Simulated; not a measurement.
# Ca_Al in AlN (P6_3mc), charge +1, part 2 of 2

How does the lattice of AlN (P6_3mc) respond to Ca_Al at charge +1, and which states lie at the filling edge? The model is a cell of 72 host atoms with 1 Al taken out and 1 Ca put in.

Plane-wave PAW DFT, r2SCAN; relaxation and single points of a defect supercell at fixed charge in a uniform background.

So far: Set-up; Relaxing the atoms, r2SCAN.

## 3. Single point

Level of this step: plane-wave PAW DFT, r2SCAN; single point of a charged defect supercell on the structure relaxed with r2SCAN; PAW set soft_1.

Defect states can disperse in a cell of this size, so the energy is taken again at a 2×2×2 shifted mesh, on the relaxed structure. This run also reports how far each state near the gap is spread, and the spin density at the nuclei.

The sampling is now a 2×2×2 shifted mesh.

qp1_M2.point/input.yaml reads:

```yaml
crystal:
  checkpoint: "../qp1_M2.relax.run"
  host: checkpoint
total_charge: 1
basis:
  ecutwfc: 500
  xc_grid: 2
hamiltonian:
  xc: r2scan
  pseudopotentials: { kind: paw, paw: { folder: soft_1 } }
kpoints:
  mp_grid: { grid: [2, 2, 2], shift: [0.5, 0.5, 0.5] }
magnetization:
  spin_polarized: true
  initial_magnetization: 2
  spin_locking: { lock_magnetization: hard }
scf:
  occupations: { method: fermi_dirac, width: 0.01 }
  max_iter: 80
output:
  forces: true
  eigenvalues: true
  charged_corrections:
    epsilon: [4.49, 4.49, 4.72]
    static_epsilon: [8.15, 8.15, 9.65]
    defect_position: [0.444444, 0.555556, 0.499602]
  eigenstates: { localisation: true }
  populations: true
  efg: {}
checkpoint:
  read: "../qp1_M2.relax.run"
  write: "../qp1_M2.point.run"
  compress: false
  write_wavefunctions: false
  write_every: 100000
```

On the command line:

```
dft run input.yaml --threads 4 --pin off --max-ram 7536MiB --backend cpu --events-out ev --progress --plain --runs-dir out
```

Numbers of over 12 decimals in the logs are rounded to 6 here.

Log:

```text
[...]
crystal.checkpoint: the structure is that of <dir>, a `relax` run, at its step 12: its result, under r2scan at a charge of 1 e; 72 atoms read, 0 with a starting moment; crystal.structure_sha256 for this input is
[...]
Crystal: 72 atoms, lattice volume = 748.907 Å³
Basis set: ecut = 500 eV, 18913 PW (Γ), exchange–correlation on 144×144×150 points (8 copies of the dense FFT grid, shifted against one another)
Bands: 220, of which v1, the nominal top of the filled ones, is band 147 counted from 1 (146 counted from 0)
Symmetry: 1 space group operations
[...]
k-points: 4 of 8 (time reversal used)
[...]
Stability of the state it starts from, as read at its close in the collinear treatment: not read, because the mixer in use, unlike msr1, does not test its closes by its own steps (another_mixer); its run was given moments
Starting moments: Σ|m| = 2 μB on 72 of 72 sites; this step starts from the density that it was given
[...]
SCF iter  14: F=-34709.500598 eV  HF=-34709.500598 eV  |F-HF|=2.41e-9  |Δ(HF+E_count)|=   1.23e-9  Δρ=7.57e-7 (↑5.76e-7 ↓7.57e-7)  dr2=8.01e-9  dr2_τ=1.26e-10  dr2_m=5.86e-10  M=2.000 μB ∫|m|=2.243 μB  ethr=2.40e-11  ⟨swp⟩=3.0  Hψ=3996  notcnv=0
SCF 1 converged in 14 iterations: F = -34709.500598 eV  dr2 = 8.01e-9
[...]
this state was not tested for a lower state beside it, because the mixer in use, unlike msr1, does not test its closes by its own steps (another_mixer; see scf.mixing.algorithm and scf.lower_state_search)
SCF converged after 14 iterations
Magnetization: 2.0000 μB (148.0000 up, 146.0000 down)
Absolute magnetization: 2.2473 μB (∫|ρ↑−ρ↓|, with the PAW one-centre terms)
[...]
Per-site moments (μB) at R_I (Å): [(-1.174289872820467e-5, 0.774086), (-0.000119629, 0.768942), (0.00609004, 0.775116), [... 69 left out ...]
Free energy (F): -34709.500598 eV
[...]
Internal energy: -34709.500598 eV  (E = F + TS)
E sigma→0 (E₀):  -34709.500598 eV
Entropy (-TS):   -0.000000 eV (-0.000 meV/atom)
Fermi energy:    7.303099 (↑ 9.790453, ↓ 7.303099) eV
[...]
--- Forces (eV/Å), atoms counted from 1 ---
  atom   1  Al     0.03228832    -0.03063264    -0.02204389
  atom   2  Al    -0.01660316    -0.00149914     0.00231194
  [... 8 atoms left out ...]
  atom  11  N      0.05658617    -0.06542983     0.05112194
  [... 1 atom left out ...]
  atom  13  Al     0.09352143     0.01622284    -0.00446932
  [... 12 atoms left out ...]
  atom  26  Al    -0.04887643    -0.06525688     0.01114098
  [... 7 atoms left out ...]
  atom  34  Ca    -0.10477251     0.06926522    -0.06743792
  atom  35  N      0.09913744    -0.06791023    -0.00281169
  atom  36  N     -0.02555212     0.01337758     0.05125560
  atom  37  Al    -0.02667133     0.02911275     0.01138443
  [... 2 atoms left out ...]
  atom  40  N     -0.03817244     0.01697597    -0.00517615
  [... 2 atoms left out ...]
  atom  43  N      0.07945494    -0.02986510     0.04558080
  [... 1 atom left out ...]
  atom  45  Al     0.03277675    -0.08230786     0.01120326
  [... 27 atoms left out ...]
  max |Σ_I F_I| component: 5.20e-2 eV/Å
--- PAW observables at the nuclei: V_zz in 10²¹ V/m², potentials from the cell's mean, atoms counted from 1 ---
  [... 20 lines on atoms farther from the defect left out ...]
  atom  11  N  V_zz =    +5.028427   η = 0.0143   by run symmetry: allowed
            electrostatic potential = -516.273752 V   contact ρ = 1412.935724 e/Å³   contact ρ_s (e/Å³): all electrons +0.457148, valence +0.960419
  [... 2 lines on atoms farther from the defect left out ...]
  atom  13  Al V_zz =    -0.925654   η = 0.0491   by run symmetry: allowed
[...]
atom  26  Al V_zz =    -0.977117   η = 0.6367   by run symmetry: allowed
[...]
atom  34  Ca V_zz =    -2.037362   η = 0.1893   by run symmetry: allowed
[...]
atom  35  N  V_zz =    +4.113638   η = 0.0046   by run symmetry: allowed
[...]
atom  36  N  V_zz =    +0.695400   η = 0.0429   by run symmetry: allowed
[...]
atom  37  Al V_zz =    -0.987764   η = 0.0409   by run symmetry: allowed
[...]
atom  40  N  V_zz =    -1.127655   η = 0.0178   by run symmetry: allowed
[...]
atom  43  N  V_zz =    +5.399859   η = 0.0137   by run symmetry: allowed
[...]
atom  45  Al V_zz =    -0.938497   η = 0.0467   by run symmetry: allowed
[...]
F Makov-Payne    = n/a  (the rows are of the electrons' constant alone; dft place-levels tells what screens the charge)
[...]
--- Band table (eV; the first three rows and the last of 8) ---
[...]
[... further k-points left out ...]
--- Löwdin populations: 72 sites ---
  site symbol       q [e]    m [muB]
     0     Al      1.8497    -0.0005
     1     Al      1.8893    -0.0182
  [... 8 atoms left out ...]
    10      N      5.9736     0.5042
  [... 1 atom left out ...]
    12     Al      1.8878    -0.0026
  [... 12 atoms left out ...]
    25     Al      1.8885    -0.0170
  [... 7 atoms left out ...]
    33     Ca      8.1534     0.0165
    34      N      6.0039     0.4457
    35      N      6.0439     0.0401
    36     Al      1.8876    -0.0025
  [... 2 atoms left out ...]
    39      N      6.1498     0.0608
  [... 2 atoms left out ...]
    42      N      5.9609     0.5300
  [... 1 atom left out ...]
    44     Al      1.8882    -0.0026
  [... 27 atoms left out ...]
  spilling = 0.008855 (of n_electrons = 294.000000)
```

Elapsed: 4.3 min, on 4 threads of Intel Xeon Platinum 8259CL at 2.50GHz (Skylake/Cascade Lake), shared host; peak memory 4.6 GiB; 16 min of CPU time.

Under r2SCAN at a 2×2×2 shifted mesh the largest force component on this structure is 0.12 eV/Å, so it isn't at rest in these settings.

From eigenstates.tsv, first k-point; energies on the run's zero. The participation number counts the atoms that a state is spread over, of 72; bands count from 0.

| spin | band | energy (eV) | occupation | participation | largest share on | share |
| --- | --- | --- | --- | --- | --- | --- |
| down | 140 | 6.600 | 1.00 | 41.3 | N35 | 0.05 |
| down | 141 | 6.630 | 1.00 | 39.1 | N63 | 0.05 |
| down | 142 | 6.689 | 1.00 | 41.3 | N39 | 0.05 |
| down | 143 | 6.749 | 1.00 | 38.8 | N23 | 0.05 |
| down | 144 | 6.942 | 1.00 | 15.6 | N35 | 0.18 |
| down | 145 | 7.141 | 1.00 | 6.0 | N40 | 0.38 |
| down | 146 | 7.458 | 0.00 | 8.5 | N11 | 0.23 |
| down | 147 | 7.644 | 0.00 | 7.1 | N35 | 0.25 |
| down | 148 | 12.661 | 0.00 | 16.5 | Ca34 | 0.21 |
| down | 149 | 12.888 | 0.00 | 25.5 | Ca34 | 0.15 |
| down | 150 | 13.059 | 0.00 | 23.2 | Ca34 | 0.17 |
| up | 142 | 6.494 | 1.00 | 39.3 | N35 | 0.06 |
| up | 143 | 6.571 | 1.00 | 41.0 | N40 | 0.04 |
| up | 144 | 6.651 | 1.00 | 38.8 | N31 | 0.05 |
| up | 145 | 6.694 | 1.00 | 38.7 | N31 | 0.05 |
| up | 146 | 6.764 | 1.00 | 39.8 | N55 | 0.04 |
| up | 147 | 7.057 | 1.00 | 4.9 | N40 | 0.43 |
| up | 148 | 12.618 | 0.00 | 15.9 | Ca34 | 0.21 |
| up | 149 | 12.858 | 0.00 | 23.2 | Ca34 | 0.17 |
| up | 150 | 13.007 | 0.00 | 20.1 | Ca34 | 0.18 |
| up | 151 | 13.081 | 0.00 | 45.6 | Ca34 | 0.09 |
| up | 152 | 13.157 | 0.00 | 57.7 | Ca34 | 0.05 |

Under r2SCAN at the first k-point of a 2×2×2 shifted mesh, the highest filled state is spin down, spread over 6 of 72 atoms, and the lowest empty one, 0.32 eV above it, is spin down, spread over 8 of 72 atoms.

Valence electrons by atom (Löwdin), nearest atoms first, with the excess over far atoms of the same element, which can also hold differences between inequivalent host sites (the log counts sites from 0):

| atom | distance from the centre (Å) | electrons | excess |
| --- | --- | --- | --- |
| Ca34 | 0.10 | 8.153 | - |
| N40 | 2.13 | 6.150 | 0.091 |
| N35 | 2.21 | 6.004 | -0.055 |
| N11 | 2.23 | 5.974 | -0.086 |
| N43 | 2.24 | 5.961 | -0.098 |
| N36 | 2.99 | 6.044 | -0.015 |
| Al37 | 3.13 | 1.888 | 0.037 |
| Al13 | 3.13 | 1.888 | 0.037 |

The largest moments in the atoms' spheres: N43 0.36, N11 0.34, N35 0.30, N59 0.11, N27 0.11, N51 0.10 μB.

Contact couplings A = (2/3) μ0 ge μB gN μN ρs / (2S h), for each element's most abundant magnetic isotope:

| atom | isotope | distance from the centre (Å) | contact spin density (e/Å³) | A (MHz) |
| --- | --- | --- | --- | --- |
| Ca34 | 43Ca | 0.10 | 0.622 | -13.9 |
| Al42 | 27Al | 3.17 | -0.149 | -12.9 |
| Al10 | 27Al | 3.17 | -0.146 | -12.6 |
| Al66 | 27Al | 3.17 | -0.141 | -12.2 |
| N43 | 14N | 2.24 | 0.487 | 11.7 |
| Al2 | 27Al | 3.16 | -0.135 | -11.6 |
| Al58 | 27Al | 3.16 | -0.129 | -11.1 |
| N11 | 14N | 2.23 | 0.457 | 10.9 |
| Al26 | 27Al | 3.16 | -0.125 | -10.8 |
| N35 | 14N | 2.21 | 0.393 | 9.4 |

From the caveats of place-levels on the r2SCAN run of this state at a 2×2×2 shifted mesh, each cut to its opening words:

- charge +1 (2 μB): it parts from the run at its places by a charge that spreads by about 1.6 Å along one vector (1.4 Å or more is wide), by its potential at epsilon [4.49, 4.49, [...]
- charge +1 (2 μB): its alignment with the host at atomic sites is doubtful: the mean over the far sites moves by -0.1030 eV from their farther parts to their nearer, more than [...]
- charge +1 (2 μB): its displacements don't fall off away from the defect: farther atoms stand 0.017 Å off the host's places
- charge +1 (2 μB): flagged: stability check not made

## 4. What came out

| Quantity | Value |
| --- | --- |
| charge | +1 |
| total moment | 2.00 μB, locked in the input |
| energy gained in the first finished relaxation of this state as set up | 6.14 eV, from the randomly displaced start |
| largest displacement from the ideal sites | 0.36 Å |
| neighbours of Ca34 | N 2.19, N 2.21, N 2.21, N 2.23, N 2.88, Al 3.08, Al 3.09, Al 3.09 Å |
| correction by place-levels, image charge and alignment (r2SCAN) | 0.36 eV |
| move of Ca34 off its site | 0.11 Å |
| highest filled state at the first k-point | spin down, spread over 6 of 72 atoms |
| lowest empty state at the first k-point | 0.32 eV above it, spin down, spread over 8 of 72 atoms |
| largest moment in an atom's sphere | 0.36 μB on N43; 1 other comes within a tenth of that |
| largest contact hyperfine coupling | -13.9 MHz (43Ca, Ca34) |

**Reading.** At charge +1 the cell relaxes by 6.14 eV from its start (a figure that depends in part on that start) in its first finished relaxation; after the last one (r2SCAN) atoms stand up to 0.36 Å from the ideal sites; at the first k-point the highest filled state is spread over 6 of 72 atoms and the lowest empty one lies 0.32 eV above it. place-levels (r2SCAN) holds charge +1 at 2 μB (lowest) and 0 μB (0.43 eV over the lowest), and puts (+1/0) at 0.18 eV above the valence top, with a gap of 4.88 eV. The energy fell by 6.136 eV from the randomly displaced start; against the sites as typed, N43 ends farthest off, by 0.36 Å, once the mean shift is taken out. Against a neutral run at the same places, place-levels reads the difference in charge as wide (1.60 Å where it is widest against the cell, wide from 1.40 Å); the carrier so read can be that of either run. Keep in mind: r2SCAN makes the gap too small and tends to spread out bound carriers; force components of up to 0.12 eV/Å remain in a run at the final settings.

[Logs are printed without paths, hosts, clocks, repeated set-up lines and the standing remarks that a program may print on its own settings, such as how far it seeks lower states.]

[Hosts, paths, dates, database ids (printed as entryN), source tags and the programs' standing remarks are cut or masked in the printed files.]

[A defect's name tells the site on which it was built; relaxed atoms can leave that site.]

[For some hosts the program warned that the k-mesh of the response run may be too coarse for force constants and the static dielectric constant; such warnings are not shown here.]
